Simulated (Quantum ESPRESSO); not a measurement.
# Angle-resolved view of the (100) face of fcc Al (10-atom slab), part 5 of 6

Aim: the bands that angle-resolved photoemission would see on the (100) face of fcc Al (10-atom slab), and the vacuum level.

From the literature, measured:
- Work function, clean Al(100): 4.41 eV (quoted literature experimental value). Quoted in “Microstructure, Corrosion and Mechanical Properties of TiC Particles/Al-5Mg Composite Fillers for Tungsten Arc Welding of 5083 Aluminum Alloy”, 2019, pmc:6766326.
- Band energy, surface-state band bottom at Gamma-bar, energy below Fermi level: 2.76 eV (angle-resolved UPS (He I); sputtered and annealed clean single-crystal surface; Band bottom from a parabolic fit to the photoemission dispersion; Table II credits the experimental values to ref. 10). Quoted in “Theoretical analysis of the electronic structure of the stable and metastable c(2x2) phases of Na on Al(001): Comparison with angle-resolved ultra-violet photoemission spectra”, 1998, arxiv:cond-mat/9808012.

Quantum ESPRESSO 7.5; DFT, PBEsol, plane waves, ultrasoft GBRV pseudopotentials, scalar-relativistic.

So far, work function, upper face (eV): step 4 (planar potential and vacuum level) 4.36.

### 6. Bands by layer

The bands are solved at chosen points on the fixed potential, and their plane-wave coefficients give each state's share by layer.

The input, bands.in:

```
&control
  calculation = 'bands'
  prefix = 'pes'
  outdir = './tmp'
  pseudo_dir = './pp'
  verbosity = 'high'
/
&system
  ibrav = 0
  nat = 10
  ntyp = 1
  ecutwfc = 40.0
  ecutrho = 200.0
  occupations = 'smearing'
  nbnd = 26
  smearing = 'fd'
  degauss = 0.00367
/
&electrons
  conv_thr = 6e-08
  mixing_beta = 0.3
  electron_maxstep = 120
  mixing_mode = 'local-TF'
  diago_full_acc = .true.
/
ATOMIC_SPECIES
Al 26.9815 al_pbesol_v1.uspp.F.UPF
CELL_PARAMETERS angstrom
 2.863782690 0.000000000 0.000000000
 0.000000000 2.863782690 0.000000000
 0.000000000 0.000000000 32.225004020
ATOMIC_POSITIONS crystal
Al 0.000000000 0.000000000 0.785196770
Al 0.500000000 0.500000000 0.721408950
Al 0.000000000 0.000000000 0.657621300
Al 0.500000000 0.500000000 0.594259120
Al 0.000000000 0.000000000 0.531419700
Al 0.500000000 0.500000000 0.468580300
Al 0.000000000 0.000000000 0.405740880
Al 0.500000000 0.500000000 0.342378700
Al 0.000000000 0.000000000 0.278591050
Al 0.500000000 0.500000000 0.214803230
K_POINTS crystal
48
 0.50000000 0.50000000 0.00000000 1
 0.47500000 0.47500000 0.00000000 1
 0.45000000 0.45000000 0.00000000 1
 0.42500000 0.42500000 0.00000000 1
 0.40000000 0.40000000 0.00000000 1
 0.37500000 0.37500000 0.00000000 1
 ! [... 40 more points ...]
 0.50000000 0.42857143 0.00000000 1
 0.50000000 0.46428571 0.00000000 1
```

Launch:

```console
$ OMP_NUM_THREADS=1 mpirun -n 4 pw.x -nk 4 -in bands.in > bands.out
```

Output:

```text
[banner, memory and clock lines left out]
Program PWSCF v.7.5 starts

          URL

     Atomic positions and unit cell read from directory:
     ./tmp/pes.save/

     Message from routine setup:
     using ibrav=0 with symmetry is DISCOURAGED, use correct ibrav instead

     G-vector sticks info

     bravais-lattice index     =            0
     lattice parameter (alat)  =       5.4118  a.u.
     unit-cell volume          =    1783.4860 (a.u.)^3
     number of atoms/cell      =           10
     number of atomic types    =            1
     number of electrons       =        30.00
     number of Kohn-Sham states=           26
     kinetic-energy cutoff     =      40.0000  Ry
     charge density cutoff     =     200.0000  Ry
     Exchange-correlation= SLA  PW   PSX  PSC
                           (   1   4  10   8   0   0   0)

     celldm(1)=   5.411765  celldm(2)=   0.000000  celldm(3)=   0.000000
     celldm(4)=   0.000000  celldm(5)=   0.000000  celldm(6)=   0.000000

     crystal axes: (cart. coord. in units of alat)
               a(1) = (   1.000000   0.000000   0.000000 )
               a(2) = (   0.000000   1.000000   0.000000 )
               a(3) = (   0.000000   0.000000  11.252601 )

     reciprocal axes: (cart. coord. in units 2 pi/alat)
               b(1) = (  1.000000  0.000000  0.000000 )
               b(2) = (  0.000000  1.000000  0.000000 )
               b(3) = (  0.000000  0.000000  0.088868 )

     PseudoPot. # 1 for Al read from file:
     ./pp/al_pbesol_v1.uspp.F.UPF
     Pseudo is Ultrasoft + core correction, Zval =  3.0
     Generated by new atomic code, or converted to UPF format
     Using radial grid of  893 points,  3 beta functions with:
                l(1) =   0
                l(2) =   1
                l(3) =   2
     Q(r) pseudized with  8 coefficients,  rinner =    0.900   0.900   0.900
                                                       0.900   0.900

     atomic species   valence    mass     pseudopotential
     Al                3.00    26.98150     Al( 1.00)

     16 Sym. Ops., with inversion, found ( 8 have fractional translation)

                                    s                        frac. trans.

      isym =  1     identity

 cryst.   s( 1) = (     1          0          0      )
                  (     0          1          0      )
                  (     0          0          1      )

 cart.    s( 1) = (  1.0000000  0.0000000  0.0000000 )
                  (  0.0000000  1.0000000  0.0000000 )
                  (  0.0000000  0.0000000  1.0000000 )

      isym =  2     180 deg rotation - cart. axis [0,0,1]

 cryst.   s( 2) = (    -1          0          0      )
                  (     0         -1          0      )
                  (     0          0          1      )

 cart.    s( 2) = ( -1.0000000  0.0000000  0.0000000 )
                  (  0.0000000 -1.0000000  0.0000000 )
                  (  0.0000000  0.0000000  1.0000000 )

      isym =  3     180 deg rotation - cart. axis [0,1,0]

 cryst.   s( 3) = (    -1          0          0      )    f =(  0.5000000 )
                  (     0          1          0      )       ( -0.5000000 )
                  (     0          0         -1      )       (  0.0000000 )

 cart.    s( 3) = ( -1.0000000  0.0000000  0.0000000 )    f =(  0.5000000 )
                  (  0.0000000  1.0000000  0.0000000 )       ( -0.5000000 )
                  (  0.0000000  0.0000000 -1.0000000 )       (  0.0000000 )

      isym =  4     180 deg rotation - cart. axis [1,0,0]

 cryst.   s( 4) = (     1          0          0      )    f =( -0.5000000 )
                  (     0         -1          0      )       (  0.5000000 )
                  (     0          0         -1      )       (  0.0000000 )

 cart.    s( 4) = (  1.0000000  0.0000000  0.0000000 )    f =( -0.5000000 )
                  (  0.0000000 -1.0000000  0.0000000 )       (  0.5000000 )
                  (  0.0000000  0.0000000 -1.0000000 )       (  0.0000000 )

      isym =  5     180 deg rotation - cart. axis [1,1,0]

 cryst.   s( 5) = (     0          1          0      )    f =( -0.5000000 )
                  (     1          0          0      )       ( -0.5000000 )
                  (     0          0         -1      )       (  0.0000000 )

 cart.    s( 5) = (  0.0000000  1.0000000  0.0000000 )    f =( -0.5000000 )
                  (  1.0000000  0.0000000  0.0000000 )       ( -0.5000000 )
                  (  0.0000000  0.0000000 -1.0000000 )       (  0.0000000 )

      isym =  6     180 deg rotation - cart. axis [1,-1,0]

 cryst.   s( 6) = (     0         -1          0      )    f =(  0.5000000 )
                  (    -1          0          0      )       (  0.5000000 )
                  (     0          0         -1      )       (  0.0000000 )

 cart.    s( 6) = (  0.0000000 -1.0000000  0.0000000 )    f =(  0.5000000 )
                  ( -1.0000000  0.0000000  0.0000000 )       (  0.5000000 )
                  (  0.0000000  0.0000000 -1.0000000 )       (  0.0000000 )

      isym =  7      90 deg rotation - cart. axis [0,0,-1]

 cryst.   s( 7) = (     0         -1          0      )
                  (     1          0          0      )
                  (     0          0          1      )

 cart.    s( 7) = (  0.0000000  1.0000000  0.0000000 )
                  ( -1.0000000  0.0000000  0.0000000 )
                  (  0.0000000  0.0000000  1.0000000 )

      isym =  8      90 deg rotation - cart. axis [0,0,1]

 cryst.   s( 8) = (     0          1          0      )
                  (    -1          0          0      )
                  (     0          0          1      )

 cart.    s( 8) = (  0.0000000 -1.0000000  0.0000000 )
                  (  1.0000000  0.0000000  0.0000000 )
                  (  0.0000000  0.0000000  1.0000000 )

      isym =  9     inversion

 cryst.   s( 9) = (    -1          0          0      )    f =(  0.5000000 )
[...]
cart.    s( 9) = ( -1.0000000  0.0000000  0.0000000 )    f =(  0.5000000 )
[...]
isym = 10     inv. 180 deg rotation - cart. axis [0,0,1]

 cryst.   s(10) = (     1          0          0      )    f =( -0.5000000 )
[...]
cart.    s(10) = (  1.0000000  0.0000000  0.0000000 )    f =( -0.5000000 )
[...]
isym = 11     inv. 180 deg rotation - cart. axis [0,1,0]

 cryst.   s(11) = (     1          0          0      )
[...]
cart.    s(11) = (  1.0000000  0.0000000  0.0000000 )
[...]
isym = 12     inv. 180 deg rotation - cart. axis [1,0,0]

 cryst.   s(12) = (    -1          0          0      )
[...]
cart.    s(12) = ( -1.0000000  0.0000000  0.0000000 )
[...]
k(    3) = (   0.4500000   0.4500000   0.0000000), wk =   0.0416667
        k(    4) = (   0.4250000   0.4250000   0.0000000), wk =   0.0416667
        k(    5) = (   0.4000000   0.4000000   0.0000000), wk =   0.0416667
        k(    6) = (   0.3750000   0.3750000   0.0000000), wk =   0.0416667
        k(    7) = (   0.3500000   0.3500000   0.0000000), wk =   0.0416667
        k(    8) = (   0.3250000   0.3250000   0.0000000), wk =   0.0416667
        k(    9) = (   0.3000000   0.3000000   0.0000000), wk =   0.0416667
        k(   10) = (   0.2750000   0.2750000   0.0000000), wk =   0.0416667
        k(   11) = (   0.2500000   0.2500000   0.0000000), wk =   0.0416667
        k(   12) = (   0.2250000   0.2250000   0.0000000), wk =   0.0416667
        k(   13) = (   0.2000000   0.2000000   0.0000000), wk =   0.0416667
        k(   14) = (   0.1750000   0.1750000   0.0000000), wk =   0.0416667
        k(   15) = (   0.1500000   0.1500000   0.0000000), wk =   0.0416667
        k(   16) = (   0.1250000   0.1250000   0.0000000), wk =   0.0416667
[...]
cryst. coord.
[...]
k(   41) = (   0.5000000   0.2142857   0.0000000), wk =   0.0416667
        k(   42) = (   0.5000000   0.2500000   0.0000000), wk =   0.0416667
        k(   43) = (   0.5000000   0.2857143   0.0000000), wk =   0.0416667
        k(   44) = (   0.5000000   0.3214286   0.0000000), wk =   0.0416667
        k(   45) = (   0.5000000   0.3571429   0.0000000), wk =   0.0416667
        k(   46) = (   0.5000000   0.3928571   0.0000000), wk =   0.0416667
        k(   47) = (   0.5000000   0.4285714   0.0000000), wk =   0.0416667
        k(   48) = (   0.5000000   0.4642857   0.0000000), wk =   0.0416667

     Dense  grid:    85091 G-vectors     FFT dimensions: (  30,  30, 288)

     Smooth grid:    60993 G-vectors     FFT dimensions: (  24,  24, 250)

     Dynamical RAM for                 wfc:       3.02 MB

     Dynamical RAM for     wfc (w. buffer):       3.02 MB

     Dynamical RAM for           str. fact:       1.30 MB

     Dynamical RAM for           local pot:       0.00 MB

     Dynamical RAM for          nlocal pot:      10.46 MB

     Dynamical RAM for                qrad:       0.32 MB

     Dynamical RAM for          rho,v,vnew:       9.83 MB

     Dynamical RAM for           G-vectors:       5.33 MB

     Dynamical RAM for          h,s,v(r/c):       0.12 MB

     Dynamical RAM for          <psi|beta>:       0.04 MB

     Dynamical RAM for                 psi:       6.05 MB

     Dynamical RAM for                hpsi:       6.05 MB

     Dynamical RAM for                spsi:       6.05 MB

     Dynamical RAM for      wfcinit/wfcrot:       6.06 MB

     Dynamical RAM for           addusdens:      23.69 MB

     The potential is recalculated from file :
     ./tmp/pes.save/charge-density

     negative rho (up, down):  1.637E-04 0.000E+00
     Starting wfcs are   40 randomized atomic wfcs

     Band Structure Calculation
     Davidson diagonalization with overlap

     Computing kpt #:     1  of    12 on this pool

     Computing kpt #:     2  of    12 on this pool

     Computing kpt #:     3  of    12 on this pool

     Computing kpt #:     4  of    12 on this pool

     Computing kpt #:     5  of    12 on this pool

     Computing kpt #:     6  of    12 on this pool

     Computing kpt #:     7  of    12 on this pool

     Computing kpt #:     8  of    12 on this pool

     Computing kpt #:     9  of    12 on this pool

     Computing kpt #:    10  of    12 on this pool

     Computing kpt #:    11  of    12 on this pool

     Computing kpt #:    12  of    12 on this pool

     ethr =  2.00E-10,  avg # of iterations = 51.8

     End of band structure calculation

          k = 0.5000 0.5000 0.0000 (  7552 PWs)   bands (ev):

     0.5154   0.5154   0.7773   0.7773   1.1531   1.1531   1.6856   1.6856
     1.8496   1.8496   2.1164   2.1164   2.3627   2.3627   2.5018   2.5018
     3.0270   3.0270   3.1773   3.1773   3.8031   3.8031   4.1311   4.1311
     4.7103   4.7103

          k = 0.4750 0.4750 0.0000 (  7536 PWs)   bands (ev):

     0.1123   0.3768   0.5363   0.7572   0.7982   1.1740   1.2953   1.7065
     1.8717   1.9728   2.1416   2.2922   2.3836   2.4967   2.5686   2.8195
     2.9160   3.0904   3.1981   3.4165   3.7821   3.8917   4.1519   4.1647
     4.7653   4.8557

          k = 0.4500 0.4500 0.0000 (  7540 PWs)   bands (ev):

    -0.5870  -0.3202   0.0648   0.5990   0.6093   0.8609   1.2367   1.2968
     1.7691   1.9353   2.1092   2.2013   2.4462   2.6174   2.9997   3.1080
     3.2606   3.2720   3.3676   3.7411   3.8209   4.2059   4.2143   4.3635
     4.6451   5.1248

          k = 0.4250 0.4250 0.0000 (  7548 PWs)   bands (ev):

    -1.3099  -1.0415  -0.6533  -0.1041   0.5897   0.7035   0.9654   1.3411
     1.4181   1.8735   2.0436   2.2513   2.4470   2.5505   2.7029   3.3039
     3.3648   3.5332   3.9698   4.0232   4.2863   4.3183   4.5641   4.6998
     4.9397   5.1857

          k = 0.4000 0.4000 0.0000 (  7570 PWs)   bands (ev):

    -2.0115  -1.7418  -1.3512  -0.7984  -0.0998   0.7367   0.8499   1.1118
     1.4874   1.6986   2.0197   2.1884   2.4755   2.6965   2.7000   3.0209
     3.4476   3.5106   4.0635   4.1291   4.4639   4.9309   5.0002   5.2384
     5.4159   5.5499

          k = 0.3750 0.3750 0.0000 (  7596 PWs)   bands (ev):

    -2.6802  -2.4094  -2.0167  -1.4610  -0.7585   0.0835   1.0380   1.0574
[...]
5.7364   6.0081

          k = 0.3500 0.3500 0.0000 (  7592 PWs)   bands (ev):

[...]
5.9642   6.3207

          k = 0.3250 0.3250 0.0000 (  7594 PWs)   bands (ev):

[...]
6.2332   6.4262

          k = 0.3000 0.3000 0.0000 (  7620 PWs)   bands (ev):

[...]
6.0276   6.5435

          k = 0.2750 0.2750 0.0000 (  7620 PWs)   bands (ev):

[...]
6.3294   6.8948

          k = 0.2500 0.2500 0.0000 (  7652 PWs)   bands (ev):

[...]
6.5179   6.8307

          k = 0.2250 0.2250 0.0000 (  7666 PWs)   bands (ev):

[...]
6.6429   7.1937

          k = 0.2000 0.2000 0.0000 (  7662 PWs)   bands (ev):

[...]
7.1190   7.3213

          k = 0.1750 0.1750 0.0000 (  7672 PWs)   bands (ev):

[...]
7.3652   7.6359

          k = 0.1500 0.1500 0.0000 (  7654 PWs)   bands (ev):

[...]
7.7645   7.8707

          k = 0.1250 0.1250 0.0000 (  7675 PWs)   bands (ev):

[...]
k = 0.5000 0.2143 0.0000 (  7552 PWs)   bands (ev):

[...]
7.6981   7.6981

          k = 0.5000 0.2500 0.0000 (  7562 PWs)   bands (ev):

[...]
6.8063   6.8063

          k = 0.5000 0.2857 0.0000 (  7562 PWs)   bands (ev):

[...]
6.3176   6.3176

          k = 0.5000 0.3214 0.0000 (  7570 PWs)   bands (ev):

[...]
6.0026   6.0026

          k = 0.5000 0.3571 0.0000 (  7562 PWs)   bands (ev):

[...]
5.2461   5.2461

          k = 0.5000 0.3929 0.0000 (  7562 PWs)   bands (ev):

[...]
1.3003   1.3003   2.1328   2.1328   3.0814   3.0814   3.3276   3.3276
     3.6018   3.6018   3.9329   3.9329   4.2534   4.2534   4.5218   4.5218
     5.2294   5.2294

          k = 0.5000 0.4286 0.0000 (  7544 PWs)   bands (ev):

    -0.1342  -0.1342   0.1312   0.1312   0.5136   0.5136   1.0537   1.0537
     1.7437   1.7437   2.5647   2.5647   2.6661   2.6661   2.9238   2.9238
     3.3145   3.3145   3.5159   3.5159   3.8820   3.8820   4.5717   4.5717
     4.6495   4.6495

          k = 0.5000 0.4643 0.0000 (  7540 PWs)   bands (ev):

     0.2956   0.2956   0.5591   0.5591   0.9379   0.9379   1.4737   1.4737
     2.1110   2.1110   2.1531   2.1531   2.3774   2.3774   2.7462   2.7462
     2.9887   2.9887   3.2893   3.2893   3.9450   3.9450   4.0520   4.0520
     4.9347   4.9347

     XML data file, pseudopotentials, collected wavefunctions

                                        0.00s GPU  (     638 calls)
```

Elapsed: 50 s, on 4 MPI ranks of Arm Neoverse V1, shared host.

A(k,E), total over k along the path and E. Zero: Fermi level.

Values in eV⁻¹, 12 rows by 16 columns, each cell a mean:
```
4.2 3.9 3.4 3.6 2.5 0.8 1.1 1.1 2.1 1.7 1.2 2.3 1.8 1.1 4.8 4.0
4.6 3.8 4.6 3.3 1.6 0.7 0.2 0.3 2.1 1.2 1.9 0.5 1.3 1.6 3.8 4.9
6.0 4.1 3.9 3.1 0.2 0.6 1.1 1.0 1.0 1.9 1.7 2.2 1.4 1.9 2.0 6.5
6.9 4.1 3.2 1.5 0.9 0.1 0.1 0.1 0.8 2.8 1.7 1.5 2.3 1.6 2.2 5.9
3.9 3.7 2.1 0.6 1.2 1.1 0.6 0.9 1.2 2.4 1.8 1.5 1.3 2.1 2.3 3.9
4.4 2.0 1.0 0.8 0.6 1.2 1.1 1.1 0.9 2.0 2.0 2.3 1.8 2.2 2.9 4.7
1.5 1.5 1.0 0.8 0.9 0.3 0.9 0.5 0.5 1.4 2.7 2.4 2.4 2.7 4.0 1.7
0.3 2.0 1.1 0.9 0.7 1.1 0.7 1.0 0.8 0.9 2.8 2.4 2.7 3.2 3.8 0.2
0.1 1.8 1.3 1.0 0.9 0.4 0.6 0.4 0.9 0.9 2.4 2.9 3.3 4.7 1.0 0.1
0.0 1.0 1.4 0.9 0.9 1.0 1.2 1.2 0.7 1.0 1.8 3.9 5.1 2.0 0.1 0.0
0.0 0.2 1.9 1.3 0.9 1.0 0.4 0.7 1.0 1.1 1.8 3.5 1.5 0.1 0.0 0.0
0.0 0.0 1.6 1.5 1.1 0.7 1.0 0.7 1.0 1.2 2.0 0.3 0.1 0.1 0.0 0.0
```
Columns: k along the path (Å⁻¹) from 0 to 3.75; rows upwards: E (eV) from -7.7 to 1.40.

A(k,E), top over k along the path and E. Zero: Fermi level.

Values in eV⁻¹, 12 rows by 16 columns, each cell a mean:
```
0.94 0.78 0.79 0.71 0.43 0.20 0.31 0.29 0.40 0.36 0.28 0.66 0.53 0.25 0.90 0.92
0.98 0.81 1.01 0.63 0.25 0.14 0.04 0.07 0.42 0.25 0.48 0.13 0.28 0.35 0.68 1.12
1.23 0.86 0.75 0.59 0.03 0.13 0.24 0.20 0.15 0.45 0.43 0.46 0.30 0.42 0.40 1.21
1.11 0.73 0.59 0.33 0.23 0.02 0.02 0.02 0.16 0.67 0.39 0.33 0.52 0.36 0.45 0.96
0.85 0.67 0.32 0.15 0.35 0.30 0.15 0.25 0.34 0.50 0.38 0.34 0.28 0.44 0.48 0.90
0.61 0.29 0.21 0.18 0.16 0.35 0.30 0.33 0.28 0.35 0.43 0.50 0.39 0.44 0.65 0.71
0.21 0.32 0.20 0.19 0.19 0.07 0.27 0.15 0.12 0.25 0.58 0.48 0.48 0.58 0.82 0.17
0.04 0.40 0.22 0.20 0.15 0.24 0.16 0.21 0.18 0.20 0.54 0.52 0.57 0.75 0.54 0.02
0.01 0.32 0.28 0.20 0.22 0.09 0.13 0.08 0.21 0.20 0.43 0.67 0.79 0.79 0.08 0.01
0.01 0.12 0.33 0.19 0.19 0.23 0.26 0.27 0.15 0.20 0.32 0.82 0.83 0.19 0.01 0.01
0.00 0.02 0.36 0.26 0.20 0.22 0.08 0.16 0.22 0.22 0.40 0.36 0.11 0.02 0.01 0.00
0.00 0.01 0.23 0.34 0.22 0.15 0.21 0.15 0.20 0.26 0.34 0.03 0.02 0.01 0.00 0.00
```
Columns: k along the path (Å⁻¹) from 0 to 3.75; rows upwards: E (eV) from -7.7 to 1.40.

A(k,E), middle over k along the path and E. Zero: Fermi level.

Values in eV⁻¹, 12 rows by 16 columns, each cell a mean:
```
1.15 1.19 0.91 1.06 0.88 0.15 0.21 0.21 0.64 0.53 0.31 0.38 0.31 0.39 1.57 1.03
1.28 1.23 1.17 1.00 0.58 0.23 0.05 0.11 0.68 0.34 0.43 0.14 0.46 0.59 1.18 1.43
1.92 1.05 1.26 0.91 0.05 0.22 0.39 0.33 0.37 0.49 0.38 0.79 0.49 0.45 0.64 2.15
2.32 1.46 1.01 0.41 0.17 0.02 0.02 0.02 0.24 0.69 0.50 0.36 0.54 0.45 0.69 1.91
1.21 1.12 0.76 0.19 0.20 0.22 0.11 0.18 0.23 0.66 0.54 0.36 0.35 0.64 0.65 1.26
1.61 0.77 0.26 0.29 0.10 0.19 0.19 0.19 0.15 0.67 0.55 0.65 0.52 0.68 0.82 1.63
0.55 0.44 0.28 0.21 0.32 0.05 0.14 0.08 0.18 0.46 0.74 0.74 0.75 0.67 1.27 0.69
0.16 0.63 0.31 0.23 0.21 0.40 0.26 0.35 0.29 0.22 0.85 0.57 0.60 1.01 1.33 0.06
0.03 0.62 0.37 0.27 0.22 0.11 0.21 0.12 0.22 0.24 0.77 0.87 1.04 1.53 0.47 0.02
0.01 0.35 0.40 0.28 0.23 0.24 0.27 0.27 0.18 0.28 0.53 1.08 1.56 0.88 0.03 0.01
0.01 0.07 0.60 0.34 0.28 0.28 0.10 0.20 0.29 0.32 0.50 1.42 0.71 0.05 0.02 0.01
0.01 0.01 0.55 0.41 0.32 0.22 0.26 0.20 0.32 0.30 0.67 0.13 0.04 0.02 0.01 0.01
```
Columns: k along the path (Å⁻¹) from 0 to 3.75; rows upwards: E (eV) from -7.7 to 1.40.

(Continued in part 6 of 6.)

[Logs are printed without paths, hosts, clocks, repeated set-up lines and the standing remarks that a program may print on its own settings, such as how far it seeks lower states.]

[Hosts, paths, dates, database ids (printed as entryN), source tags and the programs' standing remarks are cut or masked in the printed files.]

[Maps of the electrostatic potential energy from the unnamed code leave out the sawtooth potential of an applied field or a dipole correction, so their vacuum need not be flat; work functions include it.]
